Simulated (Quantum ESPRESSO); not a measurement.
# BaLiF3: pressure against volume, fitted and tested on a withheld row

System: BaLiF3, 1 Ba, 1 Li and 3 F in the cell, space group Pm-3m. From the study “BaLiF3 (Pm-3m): phonon frequency against volume, with a fit”.

Method: DFT LDA, scalar-relativistic, plane waves, GBRV ultrasoft pseudopotentials (Quantum ESPRESSO 7.5). Settings shared by all rows: cutoff 55 Ry, 8×8×8 k-mesh, fixed occupations, SCF threshold 1.00e-12 Ry.

Each row is one run; the cell is scaled evenly and the fractional positions agree within 0.0002.

The table, with one value held back (times on 4 MPI ranks of Arm Neoverse V2, shared host):

```tsv
volume (Å³/atom)	pressure (GPa)	time
11.164	6.68	13 s
11.52	3.04	14 s
11.877	-0.02	14 s
12.233	?	14 s
12.589	-4.75	14 s
```

Choose a law, fit it, and give the withheld pressure (volume = 12.233 Å³/atom).

**Law.** The bulk modulus is B = −dP/d ln V, and it changes with volume, so the pressure is fitted as a parabola in u = ln(V/11.877). In symbols, P = c0 + c1 u + c2 u², with pressure in GPa.

**Fit.** Least squares on 4 rows gives c0 = -0.032246, c1 = -94.2421 and c2 = 227.512.

```tsv
volume (Å³/atom)	u	computed	fit	computed − fit
11.164	-0.061909	6.68	6.674	0.006
11.52	-0.030519	3.04	3.056	-0.016
11.877	0	-0.02	-0.032	0.012
12.589	0.05822	-4.75	-4.748	-0.002
```

At V = 11.877, where u = 0, the slope gives B = −dP/d ln V = 94.2 GPa. The fit crosses zero pressure at u = -3.4e-4, V = 11.87 Å³/atom.

**Prediction.** At volume = 12.233 Å³/atom, u = 0.029533, so the law predicts -2.617 GPa. The computed value is -2.59 GPa, 0.027 above the prediction (1.0 % of it). The row lies between fitted rows, so this is an interpolation.

[Host names and launcher messages were left out of these logs when they were recorded.]

[Logs are printed without paths, hosts, clocks, repeated set-up lines and the standing remarks that a program may print on its own settings, such as how far it seeks lower states.]

[Hosts, paths, dates, database ids (printed as entryN), source tags and the programs' standing remarks are cut or masked in the printed files.]
